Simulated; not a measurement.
# ZnSe (F-43m): Li_Zn-H, q = 0

How does the lattice of ZnSe (F-43m) respond to Li_Zn-H at charge 0, and which states lie at the filling edge? The model is a cell of 64 host atoms with 1 Li put on a site of the host and 1 H added.

Method: plane-wave PAW DFT, r2SCAN; relaxation and single points of a defect supercell.

### Step 1. The starting structure

The cell holds 65 atoms: 31 Zn, 32 Se, 1 Li and 1 H. Cell: a = 11.330 Å, b = 11.330 Å, c = 11.330 Å, α = 90.0°, β = 90.0°, γ = 90.0°. It derives from ZnSe (space group F-43m). Nearest the centre at fractional (0.500, 0.500, 0.500): Li57 at 0.00 Å, H65 at 0.96 Å, Se46 at 2.45 Å, Se8 at 2.45 Å, Se53 at 2.45 Å, Se31 at 2.45 Å, Zn19 at 4.01 Å, Zn27 at 4.01 Å.

As a file:

```xyz
65
Lattice="11.3301 0.0000 0.0000 0.0000 0.0000 -11.3301 0.0000 11.3301 0.0000" Properties=species:S:1:pos:R:3 pbc="T T T"
Zn    0.0000    0.0000    0.0000
Zn    0.0000    2.8325   -2.8325
Zn    2.8325    2.8325    0.0000
Zn    2.8325    0.0000   -2.8325
Se    1.4163    4.2488   -1.4163
Se    1.4163    1.4163   -4.2488
Se    4.2488    1.4163   -1.4163
Se    4.2488    4.2488   -4.2488
Zn    0.0000    5.6651    0.0000
Zn    0.0000    8.4976   -2.8325
Zn    2.8325    8.4976    0.0000
Zn    2.8325    5.6651   -2.8325
Se    1.4163    9.9138   -1.4163
Se    1.4163    7.0813   -4.2488
Se    4.2488    7.0813   -1.4163
Se    4.2488    9.9138   -4.2488
Zn    0.0000    0.0000   -5.6651
Zn    0.0000    2.8325   -8.4976
Zn    2.8325    2.8325   -5.6651
Zn    2.8325    0.0000   -8.4976
Se    1.4163    4.2488   -7.0813
Se    1.4163    1.4163   -9.9138
Se    4.2488    1.4163   -7.0813
Se    4.2488    4.2488   -9.9138
Zn    0.0000    5.6651   -5.6651
Zn    0.0000    8.4976   -8.4976
Zn    2.8325    8.4976   -5.6651
Zn    2.8325    5.6651   -8.4976
Se    1.4163    9.9138   -7.0813
Se    1.4163    7.0813   -9.9138
Se    4.2488    7.0813   -7.0813
Se    4.2488    9.9138   -9.9138
Zn    5.6651    0.0000    0.0000
Zn    5.6651    2.8325   -2.8325
Zn    8.4976    2.8325    0.0000
Zn    8.4976    0.0000   -2.8325
Se    7.0813    4.2488   -1.4163
Se    7.0813    1.4163   -4.2488
Se    9.9138    1.4163   -1.4163
Se    9.9138    4.2488   -4.2488
Zn    5.6651    5.6651    0.0000
Zn    5.6651    8.4976   -2.8325
Zn    8.4976    8.4976    0.0000
Zn    8.4976    5.6651   -2.8325
Se    7.0813    9.9138   -1.4163
Se    7.0813    7.0813   -4.2488
Se    9.9138    7.0813   -1.4163
Se    9.9138    9.9138   -4.2488
Zn    5.6651    0.0000   -5.6651
Zn    5.6651    2.8325   -8.4976
Zn    8.4976    2.8325   -5.6651
Zn    8.4976    0.0000   -8.4976
Se    7.0813    4.2488   -7.0813
Se    7.0813    1.4163   -9.9138
Se    9.9138    1.4163   -7.0813
Se    9.9138    4.2488   -9.9138
Li    5.6651    5.6651   -5.6651
Zn    5.6651    8.4976   -8.4976
Zn    8.4976    8.4976   -5.6651
Zn    8.4976    5.6651   -8.4976
Se    7.0813    9.9138   -7.0813
Se    7.0813    7.0813   -9.9138
Se    9.9138    7.0813   -7.0813
Se    9.9138    9.9138   -9.9138
H     5.1081    5.1081   -5.1081
```

Screening for the image-charge correction: ε∞ = 7.35, ε0 = 9.84, computed on the host (DFPT, PBEsol, on the LDA cell), and a cell off the functional's own equilibrium shifts the ionic part.

The cell's shortest repeat is 11.3 Å.

### Step 2. Relaxing the atoms, r2SCAN

Each atom starts 0.05 Å or so off its site in a random direction: a symmetric start keeps its symmetry, and would miss off-centre moves and Jahn–Teller distortions. Forces are taken at the zone centre alone.

Contents of q0.relax_smeared/input.yaml:

```yaml
crystal:
  lattice:
    - [5.66505498, 0.0, 0.0]
    - [0.0, 0.0, -5.66505498]
    - [0.0, 5.66505498, 0.0]
  atoms:
    - { symbol: Zn, position: [0.0, 0.0, 0.0] }
    - { symbol: Zn, position: [0.0, 0.5, 0.5] }
    - { symbol: Zn, position: [0.5, 0.0, 0.5] }
    - { symbol: Zn, position: [0.5, 0.5, 0.0] }
    - { symbol: Se, position: [0.25, 0.25, 0.75] }
    - { symbol: Se, position: [0.25, 0.75, 0.25] }
    - { symbol: Se, position: [0.75, 0.25, 0.25] }
    - { symbol: Se, position: [0.75, 0.75, 0.75] }
  supercell: [2, 2, 2]
  defects:
    - { substitution: { at: 56, symbol: Li } }
    - { interstitial: { symbol: H, position: [0.450841, 0.450841, 0.450841] } }
basis:
  ecutwfc: 500
  xc_grid: 2
hamiltonian:
  xc: r2scan
kpoints:
  mp_grid: { grid: [1, 1, 1] }
scf:
  occupations: { method: fermi_dirac, width: 0.01 }
  max_iter: 100
output:
  forces: true
  charged_corrections:
    epsilon: 7.35
    static_epsilon: 9.84
    defect_position: [0.5, 0.5, 0.5]
relax:
  f_tol: 0.01
  max_steps: 80
  random_displacement: { amplitude: 0.05, seed: 9985 }
checkpoint:
  write: "../q0.relax_smeared.run"
  compress: false
  write_wavefunctions: true
  write_every: 100000
```

On the command line:

```bash
> dft run input.yaml --threads 8 --pin off --max-ram 14131MiB --backend cpu --events-out ev --progress --plain --runs-dir out
```

Numbers of over 12 decimals in the logs are rounded to 6 here.

Output:

```text
[... repeated set-up lines and file paths are left out, and long positions are rounded to six places ...]
Engine: dft, aarch64-unknown-linux-gnu
Pseudopotentials: kind: paw
Pseudopotential: Zn, paw, valence charge 12, recommended cutoff 500 eV (meta_gga), Zn.paw
Pseudopotential: Se, paw, valence charge 16, recommended cutoff 500 eV (meta_gga), Se.paw
Pseudopotential: Li, paw, valence charge 3, recommended cutoff 500 eV (meta_gga), Li.paw
Pseudopotential: H, paw, valence charge 1, recommended cutoff 500 eV (meta_gga), H.paw
Functional definition: r2SCAN
  parameter k0 = 0.174
  parameter k1 = 0.065
  parameter a1 = 4.9479
  exchange = r2scan_x(k0 = k0, k1 = k1, a1 = a1)
  correlation = r2scan_c
Crystal: 65 atoms, lattice volume = 1454.462 Å³
Basis set: ecut = 500 eV, 37073 PW (Γ), exchange–correlation on 180×180×180 points (8 copies of the dense FFT grid, shifted against one another)
Bands: 533, of which v1, the nominal top of the filled ones, is band 444 counted from 1 (443 counted from 0)
Symmetry: 1 space group operations
k-points: 1
Non-local potential: Zn, projectors of the file, l = 0: 2, l = 1: 2, l = 2: 3, l = 3: 1
Non-local potential: Se, projectors of the file, l = 0: 2, l = 1: 2, l = 2: 3, l = 3: 1
Non-local potential: Li, projectors of the file, l = 0: 3, l = 1: 2, l = 2: 1
Non-local potential: H, projectors of the file, l = 0: 2, l = 1: 1
PAW form: soft (Blöchl's): semilocal exchange-correlation on the pseudo side does not see the compensation charge
PAW frozen core: Zn, regenerated for the run's functional (the file was generated under x = pbe(κ = 0.804, μ = 0.219515), c = pbe(β = 0.066725))
PAW frozen core: Se, regenerated for the run's functional (the file was generated under x = pbe(κ = 0.804, μ = 0.219515), c = pbe(β = 0.066725))
PAW one-centre angular grid: Zn, 590 points (default); XC on 261 of its mesh's 2673 points in the sphere
PAW one-centre angular grid: Se, 590 points (default); XC on 160 Gauss nodes
PAW one-centre angular grid: Li, 302 points (default); XC on 327 of its mesh's 2665 points in the sphere
PAW one-centre angular grid: H, 302 points (default); XC on 160 Gauss nodes
Initial density: superposition of atomic densities (neutral atoms: chi_scale 0, normalization atom), corrected by the library's trained network
Initial wavefunctions: pseudopotential atomic-orbital guess
Functional: x = r2scan, c = r2scan; τ floored in thin density (d = 2e-4 eV/Å³)
SCF iter   1: F=—  HF=-278665.392724 eV  |F-HF|=—  |Δ(HF+E_count)|=         —  Δρ=1.47e-2  dr2=1.90e0  dr2_τ=2.19e-1  ethr=1.77e-3  ⟨swp⟩=5.0  Hψ=1942  notcnv=0  defer=54
preconditioner: auto → Resta (q_TF=auto, 2.513 Å⁻¹)  ε∞=4.9  [insulator: Δε(μ)=1.846 eV  Ē_g=11.789 eV  σ=0.010 eV  W_gap=1.00  n_scr=388 (ndim 8)  ℏωp=23.2 eV  f_vac=0.117  D(μ)=0.00/eV (n_scr^D=0)  ε∞_Penn≈4.9]
SCF iter   2: F=—  HF=-278665.246206 eV  |F-HF|=—  |Δ(HF+E_count)|=   1.47e-1  Δρ=3.10e-3  dr2=2.47e-1  dr2_τ=6.64e-3  ethr=2.14e-4  ⟨swp⟩=3.0  Hψ=922  notcnv=0  defer=80
SCF iter   3: F=—  HF=-278665.193173 eV  |F-HF|=—  |Δ(HF+E_count)|=   5.30e-2  Δρ=3.53e-3  dr2=1.43e-1  dr2_τ=6.06e-4  ethr=2.79e-5  ⟨swp⟩=3.0  Hψ=753  notcnv=0  defer=80
SCF iter   4: F=—  HF=-278665.168004 eV  |F-HF|=—  |Δ(HF+E_count)|=   2.52e-2  Δρ=5.66e-4  dr2=5.49e-3  dr2_τ=1.34e-4  ethr=1.61e-5  ⟨swp⟩=3.0  Hψ=915  notcnv=0  defer=80
SCF iter   5: F=—  HF=-278665.169397 eV  |F-HF|=—  |Δ(HF+E_count)|=   1.39e-3  Δρ=2.92e-4  dr2=1.44e-3  dr2_τ=2.66e-5  ethr=6.18e-7  ⟨swp⟩=2.0  Hψ=1056  notcnv=0  defer=80
SCF iter   6: F=—  HF=-278665.171295 eV  |F-HF|=—  |Δ(HF+E_count)|=   1.90e-3  Δρ=1.07e-4  dr2=1.50e-4  dr2_τ=1.95e-6  ethr=1.62e-7  ⟨swp⟩=2.0  Hψ=889  notcnv=0  defer=80
SCF iter   7: F=—  HF=-278665.171291 eV  |F-HF|=—  |Δ(HF+E_count)|=   4.46e-6  Δρ=6.61e-5  dr2=4.62e-5  dr2_τ=5.84e-7  ethr=1.68e-8  ⟨swp⟩=3.0  Hψ=737  notcnv=0  defer=80
SCF iter   8: F=—  HF=-278665.171282 eV  |F-HF|=—  |Δ(HF+E_count)|=   8.92e-6  Δρ=1.88e-5  dr2=6.55e-6  dr2_τ=7.99e-8  ethr=5.20e-9  ⟨swp⟩=2.0  Hψ=736  notcnv=0  defer=80
SCF iter   9: F=-278665.171286 eV  HF=-278665.171286 eV  |F-HF|=1.75e-8  |Δ(HF+E_count)|=   4.03e-6  Δρ=5.12e-6  dr2=6.34e-7  dr2_τ=1.67e-8  ethr=2.82e-10  ⟨swp⟩=4.0  Hψ=1780  notcnv=0
SCF 1 converged in 9 iterations: F = -278665.171286 eV  dr2 = 6.34e-7
  greatest PAW one-centre occupation: 1.000 electrons in one spin orbital (limit 2), on the Se atom at site 7 (counted from 0), in its partial waves of l = 2
relax step   1: F+E_penalty+E_count = -278665.17128565 eV  Δ(F+E_penalty+E_count) = +0.000e0 eV  max|allowed force component| = 7.507e0 eV/Å  Δτ_max = 0.0000 Å  (9 SCF iters, dr2 threshold 2.50e-6 eV, accepted)
[... the SCF cycles and remarks between the steps are left out from here to the last step ...]
relax step   2: F+E_penalty+E_count = -278667.55314683 eV  Δ(F+E_penalty+E_count) = -2.382e0 eV  max|allowed force component| = 3.775e0 eV/Å  Δτ_max = 0.1937 Å  (7 SCF iters, dr2 threshold 1.00e-4 eV, accepted)
relax step   3: F+E_penalty+E_count = -278668.75831314 eV  Δ(F+E_penalty+E_count) = -1.205e0 eV  max|allowed force component| = 1.185e0 eV/Å  Δτ_max = 0.1841 Å  (6 SCF iters, dr2 threshold 1.00e-4 eV, accepted)
relax step   4: F+E_penalty+E_count = -278669.09823802 eV  Δ(F+E_penalty+E_count) = -3.399e-1 eV  max|allowed force component| = 3.733e-1 eV/Å  Δτ_max = 0.1944 Å  (6 SCF iters, dr2 threshold 1.00e-4 eV, accepted)
relax step   5: F+E_penalty+E_count = -278669.18623385 eV  Δ(F+E_penalty+E_count) = -8.800e-2 eV  max|allowed force component| = 2.393e-1 eV/Å  Δτ_max = 0.2000 Å  (7 SCF iters, dr2 threshold 1.37e-5 eV, accepted)
relax step   6: F+E_penalty+E_count = -278669.22175627 eV  Δ(F+E_penalty+E_count) = -3.552e-2 eV  max|allowed force component| = 9.215e-2 eV/Å  Δτ_max = 0.1917 Å  (7 SCF iters, dr2 threshold 5.68e-6 eV, accepted)
relax step   7: F+E_penalty+E_count = -278669.23733173 eV  Δ(F+E_penalty+E_count) = -1.558e-2 eV  max|allowed force component| = 1.056e-1 eV/Å  Δτ_max = 0.1803 Å  (8 SCF iters, dr2 threshold 1.26e-6 eV, accepted)
relax step   8: F+E_penalty+E_count = -278669.24626532 eV  Δ(F+E_penalty+E_count) = -8.934e-3 eV  max|allowed force component| = 3.645e-2 eV/Å  Δτ_max = 0.1337 Å  (7 SCF iters, dr2 threshold 1.66e-6 eV, accepted)
relax step   9: F+E_penalty+E_count = -278669.25091994 eV  Δ(F+E_penalty+E_count) = -4.655e-3 eV  max|allowed force component| = 2.008e-2 eV/Å  Δτ_max = 0.0674 Å  (8 SCF iters, dr2 threshold 1.58e-7 eV, accepted)
relax step  10: F+E_penalty+E_count = -278669.25132255 eV  Δ(F+E_penalty+E_count) = -4.026e-4 eV  max|allowed force component| = 8.425e-3 eV/Å  Δτ_max = 0.0227 Å  (7 SCF iters, accepted)
SCF iter   1: F=—  HF=-278669.249270 eV  |F-HF|=—  |Δ(HF+E_count)|=         —  Δρ=2.94e-4  dr2=6.56e-4  dr2_τ=7.52e-4  ethr=8.81e-7  ⟨swp⟩=6.0  Hψ=1670  notcnv=0  defer=78
SCF iter   2: F=—  HF=-278669.250004 eV  |F-HF|=—  |Δ(HF+E_count)|=   7.34e-4  Δρ=1.58e-4  dr2=1.55e-4  dr2_τ=5.49e-6  ethr=7.39e-8  ⟨swp⟩=2.0  Hψ=905  notcnv=0  defer=81
SCF iter   3: F=—  HF=-278669.250032 eV  |F-HF|=—  |Δ(HF+E_count)|=   2.74e-5  Δρ=2.95e-5  dr2=8.44e-6  dr2_τ=3.26e-7  ethr=1.75e-8  ⟨swp⟩=2.0  Hψ=893  notcnv=0  defer=81
SCF iter   4: F=—  HF=-278669.251426 eV  |F-HF|=—  |Δ(HF+E_count)|=   1.39e-3  Δρ=9.47e-6  dr2=1.12e-6  dr2_τ=2.37e-8  ethr=9.50e-10  ⟨swp⟩=3.0  Hψ=897  notcnv=0  defer=81
SCF iter   5: F=—  HF=-278669.251426 eV  |F-HF|=—  |Δ(HF+E_count)|=   2.19e-8  Δρ=6.02e-6  dr2=4.24e-7  dr2_τ=5.24e-9  ethr=1.27e-10  ⟨swp⟩=2.0  Hψ=890  notcnv=0  defer=81
SCF iter   6: F=-278669.251426 eV  HF=-278669.251426 eV  |F-HF|=8.96e-9  |Δ(HF+E_count)|=   8.71e-8  Δρ=1.47e-6  dr2=6.51e-8  dr2_τ=1.16e-9  ethr=1.13e-11  ⟨swp⟩=3.0  Hψ=2060  notcnv=0
SCF 11 converged in 6 iterations: F = -278669.251426 eV  dr2 = 6.51e-8
relax step  11: F+E_penalty+E_count = -278669.25142636 eV  Δ(F+E_penalty+E_count) = -1.038e-4 eV  max|allowed force component| = 5.990e-3 eV/Å  Δτ_max = 0.0182 Å  (6 SCF iters, accepted)
NSCF: frozen V_eff on 1 k-points
the band table was solved once a step of the walk had ended and its energy, with any forces and stress, was formed, with the checks that follow a solve (1652 applications of the Hamiltonian). They found nothing against the state; [...]
iter 1 solved again at ethr=7.33e-12 eV; its pass at ethr=3.10e-3 eV (dr2=6.51e-8 eV) is discarded
SCF iter   1: F=—  HF=-278669.251426 eV  |F-HF|=—  |Δ(HF+E_count)|=         —  Δρ=1.47e-6  dr2=6.50e-8  dr2_τ=1.16e-9  ethr=7.33e-12  ⟨swp⟩=1.0  Hψ=1478  notcnv=0
SCF iter   2: F=-278669.251426 eV  HF=-278669.251426 eV  |F-HF|=8.38e-9  |Δ(HF+E_count)|=   2.21e-9  Δρ=1.03e-6  dr2=3.33e-8  dr2_τ=3.72e-10  ethr=7.32e-12  ⟨swp⟩=4.0  Hψ=1578  notcnv=0
SCF 12 converged in 2 iterations: F = -278669.251426 eV  dr2 = 3.33e-8
NSCF: frozen V_eff on 1 k-points
the band table was solved once a step of the walk had ended and its energy, with any forces and stress, was formed, with the checks that follow a solve (1343 applications of the Hamiltonian). They found nothing against the state; [...]
SCF converged after 2 iterations
Free energy (F): -278669.251426 eV
Harris-Foulkes:  -278669.251426 eV  (|F-HF|=8.38e-9)
Internal energy: -278669.251426 eV  (E = F + TS)
E sigma→0 (E₀):  -278669.251426 eV
Fermi energy:    7.386899 eV
--- Per-component energies (eV) ---
  E_band       = -12907.167696
  E_kinetic    = 7904.598212
  E_local      = -140199.447419  (includes V_loc(G=0)·N_el)
  E_nonlocal   = 84.968676
  E_hartree    = 65130.737595
  E_xc         = -7011.037017
  E_vxc        = -5076.640155  (∫ρ·V_xc dr)
  E_paw        = -118989.002014  (= ΣΔE_a)
  E_vpaw       = -6139.236327  (= ΣTr[D̂ρ^β])
  E_aug_tail   = -0.008221  (compensation charges beyond the density's cutoff)
  E_vtau       = 257.122468  (kinetic-family band-sum trace: ∫τ·v_τ [+ j·A + Jᵃ·Aᵃ] dr)
  E_ewald      = -85527.927408
  E_core_change = -62.133829  (= ΣΔE_core)
  E_smearing   = -0.000000  (= −TS)
  E_closure    = 0.000000  (closes the sum)
  Σ components = -278669.251426   (vs F -278669.251426, Δ=0.00e0)
--- Forces (eV/Å), atoms counted from 1 ---
  atom   1  Zn    -0.00001865    -0.00055874     0.00036184
  atom   2  Zn    -0.00041249    -0.00066157    -0.00000616
  [... 5 atoms left out ...]
  atom   8  Se     0.00262387     0.00319736    -0.00599406
  [... 3 atoms left out ...]
  atom  12  Zn    -0.00222088    -0.00045885     0.00207325
  [... 6 atoms left out ...]
  atom  19  Zn     0.00055592     0.00143104    -0.00076701
  [... 11 atoms left out ...]
  atom  31  Se    -0.00010080     0.00108887    -0.00152009
  [... 2 atoms left out ...]
  atom  34  Zn     0.00296870     0.00022957     0.00016082
  [... 9 atoms left out ...]
  atom  44  Zn     0.00058230    -0.00003920    -0.00124846
  [... 1 atom left out ...]
  atom  46  Se     0.00086918     0.00072347    -0.00019922
  [... 6 atoms left out ...]
  atom  53  Se     0.00110294    -0.00108669    -0.00127579
  [... 3 atoms left out ...]
  atom  57  Li     0.00077335     0.00025132     0.00106488
  [... 7 atoms left out ...]
  atom  65  H     -0.00260929    -0.00475005     0.00285296
  max |Σ_I F_I| component: 1.02e-3 eV/Å
--- Band table (eV) ---
  k-point 0: bands = ["-42.1158", "-42.0488", "-42.0487", "-41.9311", [... 525 left out ...] "14.0333", "14.1053", "14.1055", "14.2036"]
--- Relaxed structure (11 steps of the walk, 11 accepted, 0 SCFs on fresh bases) ---
  F+E_penalty+E_count = -278669.25142636 eV   max|allowed force component| = 5.990e-3 eV/Å
  atoms:
    - { symbol: Zn, position: [-0.000758, -0.000738, -0.000968] }
    - { symbol: Zn, position: [-0.001468, 0.249936, 0.249760] }
    [... 5 atoms left out ...]
    - { symbol: Se, position: [0.359219, 0.359188, 0.359018] }
    [... 3 atoms left out ...]
    - { symbol: Zn, position: [0.242476, 0.242464, 0.507653] }
    [... 6 atoms left out ...]
    - { symbol: Zn, position: [0.242444, 0.507849, 0.242172] }
    [... 11 atoms left out ...]
    - { symbol: Se, position: [0.369432, 0.626993, 0.626767] }
    [... 2 atoms left out ...]
    - { symbol: Zn, position: [0.507782, 0.242432, 0.242167] }
    [... 9 atoms left out ...]
    - { symbol: Zn, position: [0.751321, 0.250181, 0.501743] }
    [... 1 atom left out ...]
    - { symbol: Se, position: [0.626987, 0.369461, 0.626756] }
    [... 6 atoms left out ...]
    - { symbol: Se, position: [0.627002, 0.627011, 0.369256] }
    [... 3 atoms left out ...]
    - { symbol: Li, position: [0.550687, 0.550748, 0.550490] }
    [... 7 atoms left out ...]
    - { symbol: H, position: [0.433674, 0.433549, 0.433664] }
```

The job ended after 3.8 min (8 threads of Arm Neoverse V1, shared host; peak memory 3.6 GiB).

The steps of the relaxation:

```csv
step,energy less that of the first step (eV),largest force component (eV/Å)
1,0.0000,7.5066
2,-2.3819,3.7752
3,-3.5870,1.1847
4,-3.9270,0.3733
5,-4.0149,0.2393
6,-4.0505,0.0921
7,-4.0660,0.1056
8,-4.0750,0.0365
9,-4.0796,0.0201
10,-4.0800,0.0084
11,-4.0801,0.0060
```

The atoms that moved most (Å, from the sites as typed, ahead of the random displacement, the mean shift of all atoms taken out):

```csv
atom,dx,dy,dz,length
Li57,0.576,0.576,-0.576,0.998
H65,-0.193,-0.191,0.194,0.334
Se8,-0.177,-0.177,0.178,0.307
Zn19,-0.084,-0.085,-0.090,0.150
Zn34,0.090,-0.085,0.084,0.149
Zn12,-0.084,0.091,0.084,0.149
Se31,-0.062,0.024,-0.024,0.070
Se46,0.024,0.024,0.061,0.070
```

The largest force component ends at 0.0060 eV/Å, within the tolerance of 0.01 eV/Å. The energy fell by 4.08 eV, counted from the randomly displaced start.

Neighbours of the ideal centre at the end:

```csv
atom,distance (Å)
Li57,0.994
H65,1.302
Se46,2.514
Se31,2.514
Se53,2.517
Se8,2.764
Zn58,4.011
Zn59,4.011
Zn42,4.013
Zn60,4.014
Zn27,4.014
Zn44,4.015
Zn28,4.015
Zn51,4.017
Zn50,4.017
```

Neighbours of the added atoms: H65: Se8 1.46, Li57 2.30, Zn12 3.18 Å.

[end of part 1 of 2]

[Logs are printed without paths, hosts, clocks, repeated set-up lines and the standing remarks that a program may print on its own settings, such as how far it seeks lower states.]

[Hosts, paths, dates, database ids (printed as entryN), source tags and the programs' standing remarks are cut or masked in the printed files.]

[A defect's name tells the site on which it was built; relaxed atoms can leave that site.]

[For some hosts the program warned that the k-mesh of the response run may be too coarse for force constants and the static dielectric constant; such warnings are not shown here.]
